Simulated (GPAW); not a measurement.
# Cost against accuracy in the optics of BaTiO3

Aim: to see which settings the spectrum of BaTiO3 depends on, and what each costs. The cell comes from an older database entry, whose edges can differ from later determinations, mostly by under a per cent.

Calculated with GPAW 26.7.0; DFT, PBE, plane-wave PAW (GPAW data sets), scalar-relativistic, RPA, optical limit.

The database entry behind the starting cell differs from later determinations by our own check (c/a about 0.6 % short), so it need not match the best structure at ambient conditions.

### 1. The starting structure

Symmetry: P4mm, No. 99, tetragonal system. Conventional cell: a = 4.000 Å, b = 4.000 Å, c = 4.018 Å, α = 90.00°, β = 90.00°, γ = 90.00°. Nearest to Ba lie 12 O at 2.79 to 2.88 Å. Nearest to Ti lie 6 O at 1.89 to 2.13 Å. Nearest to O lie 2 Ti at 2.00 Å and 4 Ba at 2.79 to 2.88 Å. Nearest to O lie 2 Ti at 1.89 to 2.13 Å and 4 Ba at 2.83 Å. Farther neighbours and most contacts between anions are not listed.

As a file:

```
Ba Ti O
1.0
     3.99980    0.00000    0.00000
     0.00000    3.99980    0.00000
     0.00000    0.00000    4.01800
Ba Ti O
1 1 3
Direct
  0.00000 0.00000 0.00000
  0.50000 0.50000 0.49000
  0.00000 0.50000 0.51700
  0.50000 0.00000 0.51700
  0.50000 0.50000 0.01900
```

### 2. Bands for the response

At the fixed density, many empty bands are solved on the mesh of the response, since the spectrum sums over them.

This step: DFT, PBE, plane-wave PAW (GPAW data sets), scalar-relativistic, bands at fixed density (GPAW 26.7.0).

nscf.py reads:

```python
from ase.dft.bandgap import bandgap
from gpaw import GPAW, FermiDirac

calc = GPAW('gs.gpw').fixed_density(kpts={'size': (8, 8, 8), 'gamma': True}, nbands=62, convergence={'bands': 56},
                                    occupations=FermiDirac(0.001), txt='nscf.txt')
print('gap (eV)', bandgap(calc, output=None)[0])
print('direct gap (eV)', bandgap(calc, direct=True, output=None)[0])
print('top band over the Fermi level (eV)', min(calc.get_eigenvalues(kpt=k)[55] for k in range(len(calc.get_ibz_k_points()))) - calc.get_fermi_level())
calc.write('full.gpw', mode='all')
```

Command:

```console
OMP_NUM_THREADS=1 python nscf.py
```

Numbers of over 12 decimals in the logs are rounded to 6 here.

The log of the run:

```text
Diagonalizing LCAO Hamiltonian
Converting LCAO to pw mode
convergence criteria:
- Maximum integral of absolute [eigenst]ate change: 4e-08 eV^2 / valence electron
maximum number of iterations: 150

SCF iterations
|iter     |      energy | eigst |  dens |
|iter:   1||             | +3.39 |       |
|iter:   2||             | +2.21 |       |
|iter:   3||             | +0.97 |       |
[...]
|iter:  12||             | -6.89 |       |
|iter:  13||             | -7.30 |       |
|iter:  14||             | -7.62c|       |
SCF steps: 14
  __  _  _
 | _ |_)|_||  |
 |__||  | ||/\| - 26.7.0

Versions:
  Python: 3.12.14
  ASE:    3.29.0
  Numpy:  2.5.5
  Scipy:  1.18.1
  Libxc:  7.0.0

Input parameters:
  mode=PW(ecut=550.0),
  convergence={'bands': 56},
  gpts=array([24, 24, 24]),
  kpts=MonkhorstPack(size=(8, 8, 8), gamma=True),
  maxiter=150,
  nbands=62,
  occupations=Occupations(name='fermi-dirac', width=0.001, fixmagmom=False),
  parallel={},
  xc=XC(name='PBE')

--- standard output ---
gap (eV) 1.810415
direct gap (eV) 2.082815
top band over the Fermi level (eV) 29.400415
```

The job ended after 3 min (1 thread of Arm Neoverse V2, shared host; peak memory 0.35 GiB).

Read-outs, printed or worked out from the files:

| Item | Value |
| --- | --- |
| gap on the k-mesh | 1.810 eV |
| direct gap on the mesh | 2.083 eV |

### 3. Dielectric function, RPA

Local fields let the induced charge screen the field inside the cell, which as a rule lowers ε, most along directions where the density is uneven.

This step: DFT, PBE, plane-wave PAW (GPAW data sets), scalar-relativistic, RPA, optical limit (GPAW 26.7.0).

df.py reads:

```python
from gpaw.response.df import DielectricFunction

df = DielectricFunction('full.gpw', frequencies={'type': 'nonlinear', 'domega0': 0.03, 'omega2': 8},
                        ecut=70,
                        eta=0.12,
                        nbands=56,
                        txt='df.txt')
for direction in ['x', 'z']:
    df.get_dielectric_function(xc='RPA', direction=direction, filename=f'df_{direction}.csv')
```

Command:

```console
OMP_NUM_THREADS=1 python df.py
```

The log of the run:

```text
Using integrator: PointIntegrator
NonLinearFrequencyDescriptor(from 0.000 to 90.926 eV, 532 points)
Nonperiodic BCs:  [False False False]
Using integrator: PointIntegrator
NonLinearFrequencyDescriptor(from 0.000 to 90.926 eV, 532 points)
Nonperiodic BCs:  [False False False]

Calculating chi0 body with:
    Ground state adapter containing:
    Number of spins: 1
    Number of kpoints: 512
    Number of irreducible kpoints: 75
    Number of completely occupied states: 20
    Number of partially occupied states: 20

    Linear response parametrization:
    q_c: [0.0, 0.0, 0.0]
[...]
Calculating chi0 optical extensions with:
    Ground state adapter containing:
    Number of spins: 1
    Number of kpoints: 512
    Number of irreducible kpoints: 75
    Number of completely occupied states: 20
    Number of partially occupied states: 20

    Linear response parametrization:
    Number of frequency points: 532
    Planewave cutoff: 70.0
    Number of bands: 56
    Number of planewaves: 81
    Broadening (eta): 0.12
Integrating chi0 head and wings.

Symmetries of q_c:
    Direct symmetries (Uq -> q): 8
    Indirect symmetries (TUq -> q): 8
In total 16 allowed symmetries.

75 groups of equivalent kpoints. 85.3515625% reduction.

Integral kind: spectral function wings
```

The job ended after 31 s (1 thread; peak memory 0.46 GiB).

Read-outs, printed or worked out from the files:

| Item | Value |
| --- | --- |
| electronic dielectric constant ε∞, mean over x, y and z (by symmetry where fewer were run) | 5.815 |
| main peak of Im epsilon, first axis | 4.087 eV |

Values under the direct gap are tails of Lorentzian lines. Table of Im ε by photon energy; read off at these points:

| photon energy (eV) | E ∥ x | E ∥ z |
| --- | --- | --- |
| 0.00 | 0 | 0 |
| 0.50 | 0.0264 | 0.0193 |
| 1.00 | 0.0606 | 0.0427 |
| 1.50 | 0.122 | 0.0783 |
| 2.00 | 0.401 | 0.157 |
| 2.50 | 1.41 | 0.586 |
| 3.00 | 3.30 | 1.84 |
| 3.50 | 5.29 | 4.15 |
| 4.00 | 7.16 | 6.20 |
| 4.07 | 7.53 | 6.46 |
| 4.50 | 5.74 | 5.81 |
| 5.00 | 3.80 | 4.07 |
| 5.50 | 2.71 | 3.20 |
| 6.00 | 3.13 | 2.94 |
| 6.50 | 2.91 | 3.28 |
| 7.00 | 4.26 | 4.59 |
| 7.21 | 4.81 | 5.29 |
| 7.50 | 4.07 | 4.61 |
| 8.00 | 3.48 | 3.57 |
| 8.50 | 4.51 | 4.76 |
| 9.00 | 4.56 | 4.94 |
| 9.50 | 3.66 | 3.83 |
| 10.00 | 3.71 | 3.72 |
| 10.50 | 4.02 | 3.83 |
| 11.00 | 2.58 | 2.58 |
| 11.50 | 2.33 | 2.29 |
| 12.00 | 1.77 | 1.85 |
| 12.50 | 1.29 | 1.29 |
| 13.00 | 0.864 | 0.872 |
| 13.50 | 0.710 | 0.745 |

The most distinct maxima of the Im ε (E ∥ x) lie at 4.07, 7.21 and 9.02 eV, the highest at 4.07 eV. 

### 4. ALDA kernel with scissors of 2 eV

The adiabatic LDA kernel adds short-range exchange and correlation to the response; in crystals it binds no excitons.

This step: DFT, PBE, plane-wave PAW (GPAW data sets), scalar-relativistic, linear-response TDDFT with the ALDA kernel, optical limit (GPAW 26.7.0).

Changes to df.py since step 3:

```diff
@@ -6,4 +6,5 @@
                         nbands=56,
+                        eshift=2,
                         txt='df.txt')
 for direction in ['x', 'z']:
-    df.get_dielectric_function(xc='RPA', direction=direction, filename=f'df_{direction}.csv')
+    df.get_dielectric_function(xc='ALDA', direction=direction, filename=f'df_{direction}.csv')
```

Command:

```console
OMP_NUM_THREADS=1 python df.py
```

The log of the run:

```text
Using integrator: PointIntegrator
NonLinearFrequencyDescriptor(from 0.000 to 90.926 eV, 532 points)
Nonperiodic BCs:  [False False False]
Using integrator: PointIntegrator
NonLinearFrequencyDescriptor(from 0.000 to 90.926 eV, 532 points)
Nonperiodic BCs:  [False False False]

Calculating chi0 body with:
    Ground state adapter containing:
    Number of spins: 1
    Number of kpoints: 512
    Number of irreducible kpoints: 75
    Number of completely occupied states: 20
    Number of partially occupied states: 20

    Linear response parametrization:
    q_c: [0.0, 0.0, 0.0]
[...]
Calculating chi0 optical extensions with:
    Ground state adapter containing:
    Number of spins: 1
    Number of kpoints: 512
    Number of irreducible kpoints: 75
    Number of completely occupied states: 20
    Number of partially occupied states: 20

    Linear response parametrization:
    Number of frequency points: 532
    Planewave cutoff: 70.0
    Number of bands: 56
    Number of planewaves: 81
    Broadening (eta): 0.12
Integrating chi0 head and wings.

Symmetries of q_c:
    Direct symmetries (Uq -> q): 8
    Indirect symmetries (TUq -> q): 8
In total 16 allowed symmetries.

75 groups of equivalent kpoints. 85.3515625% reduction.

Integral kind: spectral function wings
```

It took 41 s on 1 thread; peak memory 1.2 GiB.

Numbers from this step:

```
electronic dielectric constant ε∞, mean over x, y and z (by symmetry where fewer were run) : 4.715
main peak of Im epsilon, first axis                                                        : 6.085 eV
```

The runs together, line E ∥ x. The Im ε, E ∥ x by photon energy; read off at these points:

| photon energy (eV) | base run | ALDA kernel with scissors of 2 eV |
| --- | --- | --- |
| 0.000 | 0 | 0 |
| 0.250 | 0.0128 | 0.00382 |
| 0.500 | 0.0264 | 0.00772 |
| 0.750 | 0.0419 | 0.0118 |
| 1.000 | 0.0606 | 0.0161 |
| 1.250 | 0.0854 | 0.0208 |
| 1.500 | 0.122 | 0.0259 |
| 1.750 | 0.189 | 0.0318 |
| 2.000 | 0.401 | 0.0386 |
| 2.250 | 0.782 | 0.0466 |
| 2.500 | 1.41 | 0.0564 |
| 2.750 | 2.40 | 0.0689 |
| 3.000 | 3.30 | 0.0852 |
| 3.250 | 3.74 | 0.108 |
| 3.500 | 5.29 | 0.144 |
| 3.750 | 4.98 | 0.211 |
| 4.000 | 7.16 | 0.427 |
| 4.068 | 7.53 | 0.553 |
| 4.250 | 7.19 | 0.816 |
| 4.500 | 5.74 | 1.47 |
| 4.750 | 4.13 | 2.48 |
| 5.000 | 3.80 | 3.39 |
| 5.250 | 3.23 | 3.86 |
| 5.500 | 2.71 | 5.43 |
| 5.750 | 2.53 | 5.17 |
| 6.000 | 3.13 | 7.40 |
| 6.073 | 3.07 | 7.77 |
| 6.250 | 3.12 | 7.37 |
| 6.500 | 2.91 | 5.82 |
| 6.750 | 3.88 | 4.17 |
| 7.000 | 4.26 | 3.85 |
| 7.210 | 4.81 | 3.43 |
| 7.250 | 4.78 | 3.26 |
| 7.500 | 4.07 | 2.73 |
| 7.750 | 3.65 | 2.57 |
| 8.000 | 3.48 | 3.16 |
| 8.250 | 3.93 | 3.15 |
| 8.500 | 4.51 | 2.97 |
| 8.750 | 4.34 | 4.00 |
| 9.000 | 4.56 | 4.35 |
| 9.218 | 4.22 | 4.89 |
| 9.250 | 4.08 | 4.84 |
| 9.500 | 3.66 | 4.14 |
| 9.750 | 3.73 | 3.73 |
| 10.000 | 3.71 | 3.58 |
| 10.250 | 3.46 | 4.14 |
| 10.448 | 4.07 | 4.64 |
| 10.500 | 4.02 | 4.63 |
| 10.750 | 2.92 | 4.40 |
| 11.000 | 2.58 | 4.60 |
| 11.250 | 2.69 | 4.09 |
| 11.500 | 2.33 | 3.68 |
| 11.750 | 2.25 | 3.84 |
| 12.000 | 1.77 | 3.75 |
| 12.250 | 1.44 | 3.50 |
| 12.500 | 1.29 | 4.01 |
| 12.750 | 0.998 | 2.85 |
| 13.000 | 0.864 | 2.56 |
| 13.250 | 0.840 | 2.64 |
| 13.500 | 0.710 | 2.26 |
| 13.750 | 0.698 | 2.14 |

ε∞ goes from 5.81 to 4.71 and the main peak goes from 4.09 to 6.08 eV, at about the same cost with the bands' step included (this step alone took 41 s, against 31 s). Kernel and scissors change together here, so their effects are mixed.

### 5. What came out

* electronic dielectric constant ε∞, mean over x, y and z (by symmetry where fewer were run) (RPA): 5.81
* main peak of Im epsilon, first axis: 4.09 eV

ε∞ moves in “ALDA kernel with scissors of 2 eV” (-19 %). On the mesh the gap is 1.81 eV and the least direct gap 2.08 eV, so on this mesh the band edges lie at different points. In the base spectrum excitons and phonon-assisted transitions are missing; PBE gaps are as a rule too small, which pulls the onset down and ε∞ up. Spin-orbit coupling is left out although heavy atoms are present. The sum runs over mesh points, so small or evenly spaced maxima can still be ripples of the mesh. In this version of GPAW the matrix elements of the optical limit are incomplete, which can lower ε − 1 by up to a tenth where first-row anions or d states rule, and shift it by more in d metals.

[Machine, clock and banner lines and Python warnings are left out of the logs.]

[Logs are printed without paths, hosts, clocks, repeated set-up lines and the standing remarks that a program may print on its own settings, such as how far it seeks lower states.]

[Hosts, paths, dates, database ids (printed as entryN), source tags and the programs' standing remarks are cut or masked in the printed files.]
